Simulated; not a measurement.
# H_O in Al2O3 (R-3c): charge-transition levels and formation energies

Charge states of H_O in Al2O3 (R-3c), set against the band edges. Model: a cell of 80 host atoms with 1 O taken out and 1 H put in.

Method: place-levels on PBE runs: charge-transition levels and formation energies with image-charge correction and potential alignment at the atomic sites; PAW set soft_1.

**Measured values to reproduce.**

“Multi-petahertz electron interference in Cr:Al2O3 solid-state material” (2018, pmc:5906618) quotes from earlier work for Al2O3, alpha (corundum) (high-purity reference sample): band gap (optical band gap of host from absorption) 8.7 eV [literature value quoted for a high-purity sample; optical absorption edge, temperature …].

**1. Set-up**

The cell holds 80 atoms: 32 Al, 47 O and 1 H. Its edges and angles: a = 10.361 Å, b = 10.361 Å, c = 10.361 Å, α = 55.3°, β = 55.3°, γ = 55.3°. It derives from Al2O3 (space group R-3c). Nearest the centre at fractional (0.625, 0.278, 0.472): H49 at 0.00 Å, Al2 at 1.87 Å, Al41 at 1.87 Å, Al53 at 1.99 Å, Al54 at 1.99 Å, O16 at 2.55 Å, O80 at 2.55 Å, O18 at 2.65 Å.

Known beforehand: the electronic dielectric constant, (3.29, 3.29, 3.26), and the static one, (9.66, 9.66, 11.75), from a response run on this crystal (DFPT, PBEsol) at that run's own cell.

The cell's shortest repeat is 9.6 Å.

**2. Charge states**

A transition level is the Fermi level at which two charge states cost the same, so each charge needs its own total energy, at its own relaxed structure.

Each atom starts 0.05 Å or so off its site in a random direction: a symmetric start keeps its symmetry, and would miss off-centre moves and Jahn–Teller distortions. Forces are taken at the zone centre alone. The cell holds 1 electron more than the neutral one, with a uniform background that keeps it neutral on the whole.

The sampling was tested on the host first: at the k-points planned (1x1x1 Gamma-centred) its energy lies 0.006 eV an atom from the dense-mesh value, under the bound of 0.02 eV set for this test; that bounds the host's error, not the defect's.

One state's input; the others differ in charge, spin, start and seed, and in occupations where the table says so.

Input file qm1.relax_smeared/input.yaml:

```yaml
crystal:
  lattice:
    - [4.80788353, 2.77583285, 8.7484142]
    - [-4.80788353, 2.77583285, 8.7484142]
    - [0.0, -5.5516657, 8.7484142]
  atoms:
    - { symbol: Al, position: [0.32394385, 0.32394385, 0.32394385] }
    - { symbol: Al, position: [0.42605615, 0.42605615, 0.42605615] }
[... 8 atom lines left out ...]
    - { symbol: Al, position: [0.32394385, 0.32394385, 0.82394385] }
[... 4 atom lines left out ...]
    - { symbol: O, position: [0.47192543, 0.125, 0.77807457] }
[... 1 atom line left out ...]
    - { symbol: O, position: [0.375, 0.22192543, 0.52807457] }
[... 1 atom line left out ...]
    - { symbol: O, position: [0.27807457, 0.47192543, 0.625] }
[... 5 atom lines left out ...]
    - { symbol: O, position: [0.47192543, 0.625, 0.27807457] }
[... 14 atom lines left out ...]
    - { symbol: Al, position: [0.82394385, 0.32394385, 0.32394385] }
[... 3 atom lines left out ...]
    - { symbol: O, position: [0.72192543, 0.02807457, 0.375] }
    - { symbol: O, position: [0.97192543, 0.125, 0.27807457] }
    - { symbol: O, position: [0.52807457, 0.375, 0.22192543] }
[... 1 atom line left out ...]
    - { symbol: H, position: [0.625, 0.27807457, 0.47192543] }
    - { symbol: O, position: [0.77807457, 0.47192543, 0.125] }
[... 2 atom lines left out ...]
    - { symbol: Al, position: [0.57394385, 0.07394385, 0.57394385] }
    - { symbol: Al, position: [0.67605615, 0.17605615, 0.67605615] }
[... 2 atom lines left out ...]
    - { symbol: O, position: [0.52807457, 0.375, 0.72192543] }
    - { symbol: O, position: [0.875, 0.22192543, 0.52807457] }
[... 3 atom lines left out ...]
    - { symbol: Al, position: [0.92605615, 0.92605615, 0.42605615] }
[... 2 atom lines left out ...]
    - { symbol: O, position: [0.72192543, 0.52807457, 0.375] }
[... 7 atom lines left out ...]
    - { symbol: Al, position: [0.57394385, 0.57394385, 0.57394385] }
[... 6 atom lines left out ...]
    - { symbol: O, position: [0.77807457, 0.97192543, 0.625] }
  host:
    repeats: [2, 2, 2]
    atoms:
      - { symbol: Al, position: [0.64788771, 0.64788771, 0.64788771] }
      - { symbol: Al, position: [0.85211229, 0.85211229, 0.85211229] }
      # ... 8 more atoms of the perfect host
total_charge: -1
basis:
  ecutwfc: 420
  xc_grid: 2
hamiltonian:
  xc: pbe
  pseudopotentials: { kind: paw, paw: { folder: soft_1 } }
kpoints:
  mp_grid: { grid: [1, 1, 1] }
scf:
  occupations: { method: fermi_dirac, width: 0.01 }
  max_iter: 60
output:
  forces: true
  charged_corrections:
    epsilon: [3.29, 3.29, 3.26]
    static_epsilon: [9.66, 9.66, 11.75]
    defect_position: [0.625, 0.278075, 0.471925]
relax:
  f_tol: 0.01
  max_steps: 80
  random_displacement: { amplitude: 0.05, seed: 3377 }
checkpoint:
  write: "../qm1.relax_smeared.run"
  compress: false
  write_wavefunctions: true
  write_every: 100000
```

Command:

```
$ dft run input.yaml --threads 4 --pin off --max-ram 7536MiB --backend cpu --events-out ev --progress --plain --runs-dir out
```

The run of this state that the levels use, under PBE:

Input file qm1.point/input.yaml:

```yaml
crystal:
  checkpoint: "../qm1.relax_smeared.run"
  host: checkpoint
total_charge: -1
basis:
  ecutwfc: 420
  xc_grid: 2
hamiltonian:
  xc: pbe
  pseudopotentials: { kind: paw, paw: { folder: soft_1 } }
kpoints:
  mp_grid: { grid: [1, 1, 1] }
scf:
  occupations: { method: fermi_dirac, width: 0.01 }
  max_iter: 60
output:
  forces: true
  eigenvalues: true
  charged_corrections:
    epsilon: [3.29, 3.29, 3.26]
    static_epsilon: [9.66, 9.66, 11.75]
    defect_position: [0.625, 0.278075, 0.471925]
  eigenstates: { localisation: true }
  populations: true
  band_densities: [{ bands: [v1, v1] }, { bands: [c1, c1] }]
  write_density: true
  write_potential: true
  volumetric_format: npy
checkpoint:
  read: "../qm1.relax_smeared.run"
  write: "../qm1.point.run"
  compress: false
  write_wavefunctions: false
  write_every: 100000
```

Relaxations under PBE at the zone centre alone; times on 4 threads of Arm Neoverse N1, shared host:

```csv
charge,moment (μB),occupations,outcome,steps,largest displacement against the far atoms (Å),time
−1,0,fermi-dirac,converged,13,0.64,1.8 min
+1,0,fermi-dirac,converged,6,0.12,54 s
```

Single points under PBE at the zone centre alone; times on 4 threads of Arm Neoverse N1, shared host:

```csv
charge,moment (μB),occupations,outcome,time
−1,0,fermi-dirac,converged,8.6 s
+1,0,fermi-dirac,converged,9.6 s
```

Distances (Å) from H49 to the nearest atoms after relaxation with PBE:

```csv
charge,moment (μB),1.,2.,3.,4.,5.,6.
−1,0,Al 1.55,Al 1.70,O 2.21,Al 2.37,O 2.38,Al 2.39
+1,0,Al 1.93,Al 1.93,Al 2.18,Al 2.19,O 2.59,O 2.59
```

**3. Placing the levels, PBE**

A charged cell interacts with its images and the background, and its potential has another zero than the host's. place-levels removes the first by a point-charge model, screened by the static dielectric constant since the ions have relaxed around the charge, and the second by comparing potentials at atoms far from the defect.

The host is a run of the defect-free crystal in the same cutoffs, grids and k-points, so that basis and sampling errors cancel in part in the differences. The host is run in a cell of 10 atoms on a matching mesh. Its band edges are searched through the zone by a band path, so the gap is smaller than, or equal to, that on the mesh. Chemical potentials are energies per atom of O (O2 molecule) and H (H2 molecule), run with the same functional and cutoff.

Input file levels.point.yaml:

```yaml
host:
  run: host.point.run
states: [qm1.point.run, qp1.point.run]
geometry_from:
  qm1.point.run: qm1.relax_smeared.run
  qp1.point.run: qp1.relax_smeared.run
  host.point.run: host.relax.run
chemical_potentials:
  O:
    energy: -564.975157
    dataset: <sha256 of the dataset>
  H:
    energy: -15.871965
    dataset: "<sha256 of the dataset>"
epsilon: [3.29, 3.29, 3.26]
static_epsilon: [9.66, 9.66, 11.75]
vertical:
  - { from: qm1.point.run, to: qm1.point_neutral.run }
  - { from: qp1.point.run, to: qp1.point_neutral.run }
```

Command:

```
$ dft place-levels levels.point.yaml -- --threads 4 --pin off --max-ram 7536MiB
```

Numbers of over 12 decimals in the logs are rounded to 6 here.

What it wrote:

```text
[... repeated set-up lines and file paths are left out, and long positions are rounded to six places ...]
(+1/-1) 5.653 eV above the valence edge, 0.197 eV under the conduction edge
formation energy of charge +1: +2.229 eV with the Fermi level at the valence edge
formation energy of charge -1: +13.536 eV with the Fermi level at the valence edge
vertical -1 to 0: no energy, since no alignment is typed
  the change from vertical[0].from (qm1.point.run) to vertical[0].to (qm1.point_neutral.run): by its potential at epsilon [3.29, 3.29, 3.26] it stands at 0.528 0.275 0.490, with an rms radius of about 1.9 Å (1.2 1.0 1.0 Å across the planes of the cell's [...]
vertical +1 to 0: no energy, since no alignment is typed
  the change from vertical[1].from (qp1.point.run) to vertical[1].to (qp1.point_neutral.run): by its potential at epsilon [3.29, 3.29, 3.26] it stands at 0.124 0.910 0.840, with an rms radius of about 5.7 Å (3.4 3.3 3.3 Å across the planes of the cell's [...]
  edges by pbe, gap 5.851 eV; the host is sampled to repeats of 9.62 Å
  the defect's cells are sampled to repeats of 9.62 Å, like sampling
  charge +1: -44012.8144 eV with its correction of +0.114 eV, at epsilon [9.66, 9.66, 11.75], aligned at sites: -0.1128 eV, mean over 29 atomic sites at or beyond 4.81 Å from the host's site at [0.6250, 0.2782, 0.4718] by the defect at [0.6250, 0.2781, [...]
  charge -1: -43986.8297 eV with its correction of +0.302 eV, at epsilon [9.66, 9.66, 11.75], aligned at sites: -0.0745 eV, mean over 29 atomic sites at or beyond 4.81 Å from the host's site at [0.6250, 0.2782, 0.4718] by the defect at [0.6250, 0.2781, [...]
  of states[1] (qp1.point.run): it parts from the run at its places by a charge that spreads by about 3.4 Å along one vector (1.4 Å or more is wide), by its potential at epsilon [3.29, 3.29, 3.26], taken for that of held ions (one typed too small widens it), [...]
  of states[0] (qm1.point.run): its only k-point is the zone centre, where a defect's energies can be off by tenths of an eV or more: see "From the zone centre to a mesh" in the quickstart; [...]
  of vertical[0].from (qm1.point.run): its only k-point is the zone centre, where a defect's energies can be off by tenths of an eV or more: see "From the zone centre to a mesh" in the quickstart; [...]
  of vertical[0].to (qm1.point_neutral.run): its only k-point is the zone centre, where a defect's energies can be off by tenths of an eV or more: see "From the zone centre to a mesh" in the quickstart; [...]
  of vertical[1].from (qp1.point.run): its only k-point is the zone centre, where a defect's energies can be off by tenths of an eV or more: see "From the zone centre to a mesh" in the quickstart; [...]
  of vertical[1].to (qp1.point_neutral.run): its only k-point is the zone centre, where a defect's energies can be off by tenths of an eV or more: see "From the zone centre to a mesh" in the quickstart
```

Elapsed: 0.52 s, on 4 threads of Arm Neoverse N1, shared host.

Levels between the charges placed, in eV above the valence top:

```csv
,gap (eV),(+1/−1)
PBE,5.85,5.65
```

Corrections by state:

```csv
charge,moment (μB),image terms and alignment (eV),band filling (eV),ε used,"over the lowest of its charge, as the program ranks them, band filling apart (eV)"
+1,0.0,0.114,-,"principal values (9.66, 9.66, 11.75)",0.000
−1,0.0,0.302,-,"principal values (9.66, 9.66, 11.75)",0.000
```

The charged structures listed were also run neutral, and place-levels reads from each pair, by the potential or the spins, how wide the charge is by which they differ; that can be the carrier of either run.

```csv
charge,rms radius (Å),spread where it is widest against the cell (Å),wide from (Å),reading
+1,5.7,3.38,1.37,wide
−1,1.9,1.22,1.37,narrow
```

The neutral runs of these pairs need not share the spin of the lowest neutral state, and very wide values only mean spread over the cell.

From the program's caveats on the states, each cut to its opening words:

- charge +1: it parts from the run at its places by a charge that spreads by about 3.4 Å along one vector (1.4 Å or more is wide), by its potential at epsilon [3.29, 3.29, [...]
- charge +1, −1: its only k-point is the zone centre, where a defect's energies can be off by tenths of an eV or more
- charge −1: its displacements don't fall off away from the defect: farther atoms stand 0.027 Å off the host's places

The host's formation energy from the elements is -2.977 eV per atom; it sets how far the chemical potentials can move.

Limit set by the element alone; other compounds of these elements are not counted. Chemical potentials from the elements' reference states: Al 0.00 eV, O -4.96 eV, H 0.00 eV. Formation energy by charge state (Al-rich; gap 5.85 eV):

```csv
charge,at valence top (eV),at conduction bottom (eV),correction included (eV)
+1,-2.73,3.12,0.11
−1,8.57,2.72,0.30
```

Fermi level (eV), lowest formation energy (eV) and a bar from the least value:
```
     0.00      -2.73 
     0.53      -2.20 ###
     1.06      -1.67 ######
     1.59      -1.14 #########
     2.13      -0.61 ############
     2.66      -0.08 ###############
     3.19       0.46 ##################
     3.72       0.99 ####################
     4.26       1.52 #######################
     4.79       2.06 ##########################
     5.32       2.59 #############################
     5.85       2.72 ##############################
```

Limit set by the element alone; other compounds of these elements are not counted. Chemical potentials from the elements' reference states: O 0.00 eV, Al -7.44 eV, H 0.00 eV. Formation energies (O-rich), with the Fermi level at the valence top and at the conduction bottom (gap 5.85 eV):

```csv
charge,at valence top (eV),at conduction bottom (eV),correction included (eV)
+1,2.23,8.08,0.11
−1,13.54,7.69,0.30
```

```json
{"Fermi level (eV)": "0.00", "lowest formation energy (eV)": "2.23"}
{"Fermi level (eV)": "0.53", "lowest formation energy (eV)": "2.76"}
{"Fermi level (eV)": "1.06", "lowest formation energy (eV)": "3.29"}
{"Fermi level (eV)": "1.59", "lowest formation energy (eV)": "3.82"}
{"Fermi level (eV)": "2.13", "lowest formation energy (eV)": "4.35"}
{"Fermi level (eV)": "2.66", "lowest formation energy (eV)": "4.89"}
{"Fermi level (eV)": "3.19", "lowest formation energy (eV)": "5.42"}
{"Fermi level (eV)": "3.72", "lowest formation energy (eV)": "5.95"}
{"Fermi level (eV)": "4.26", "lowest formation energy (eV)": "6.49"}
{"Fermi level (eV)": "4.79", "lowest formation energy (eV)": "7.02"}
{"Fermi level (eV)": "5.32", "lowest formation energy (eV)": "7.55"}
{"Fermi level (eV)": "5.85", "lowest formation energy (eV)": "7.69"}
```

**4. Outcome**

```json
{
 "gap of the host": "5.85 eV (PBE)",
 "level (plus 1/minus 1)": "5.65 eV above the valence top",
 "lowest of the charges placed, just above the valence top (0.02 eV)": "+1",
 "lowest of the charges placed, just below the conduction bottom (0.02 eV)": "−1",
 "lowest formation energy at mid-gap of the charges run, Al-rich": "0.19 eV",
 "lowest formation energy at mid-gap of the charges run, O-rich": "5.15 eV"
}
```

Of the charges placed (−1 and +1), the lowest changes at 5.65 eV (+1/−1) above the valence top, in a gap of 5.85 eV. Charge 0 is missing from the list. Charges above +1 and below −1 were not placed, so these runs say nothing of levels that involve them. States placed: +1 at 0 μB; −1 at 0 μB. Other spin states or structures, where not listed, weren't placed. H is taken at its element; compounds, which aren't counted here, bound the chemical potentials and would shift these formation energies. Keep in mind: sampling at the zone centre alone can move energies of charged and open-shell states by tenths of an eV or more in cells of this size; PBE makes the gap too small and tends to spread out bound carriers; where a gas molecule sets a chemical potential or the host's formation energy, its binding is uncorrected.

Calculation against experiment:

```
                                                                                                 quantity  measured              PBE
band gap (least gap of the host; the measured gap is an optical one, which needn't be the least gap) (eV)       8.7  5.85 (-2.85 eV)
```

Measured values from pmc:5906618 (2018).

Verdict: The band gap is off by -2.85 eV: a clear miss. Local and semilocal functionals usually give gaps below the measured ones. An optical gap can lie under the band gap by the exciton's binding. Zero-point and thermal motion shift the measured gap.

[Logs are printed without paths, hosts, clocks, repeated set-up lines and the standing remarks that a program may print on its own settings, such as how far it seeks lower states.]

[Hosts, paths, dates, database ids (printed as entryN), source tags and the programs' standing remarks are cut or masked in the printed files.]

[Where a table of states has a column of steps, it counts the stored structures, which are thinned; the runs took as many ionic steps or more.]

[A defect's name tells the site on which it was built; relaxed atoms can leave that site.]

[For some hosts the program warned that the k-mesh of the response run may be too coarse for force constants and the static dielectric constant; such warnings are not shown here.]
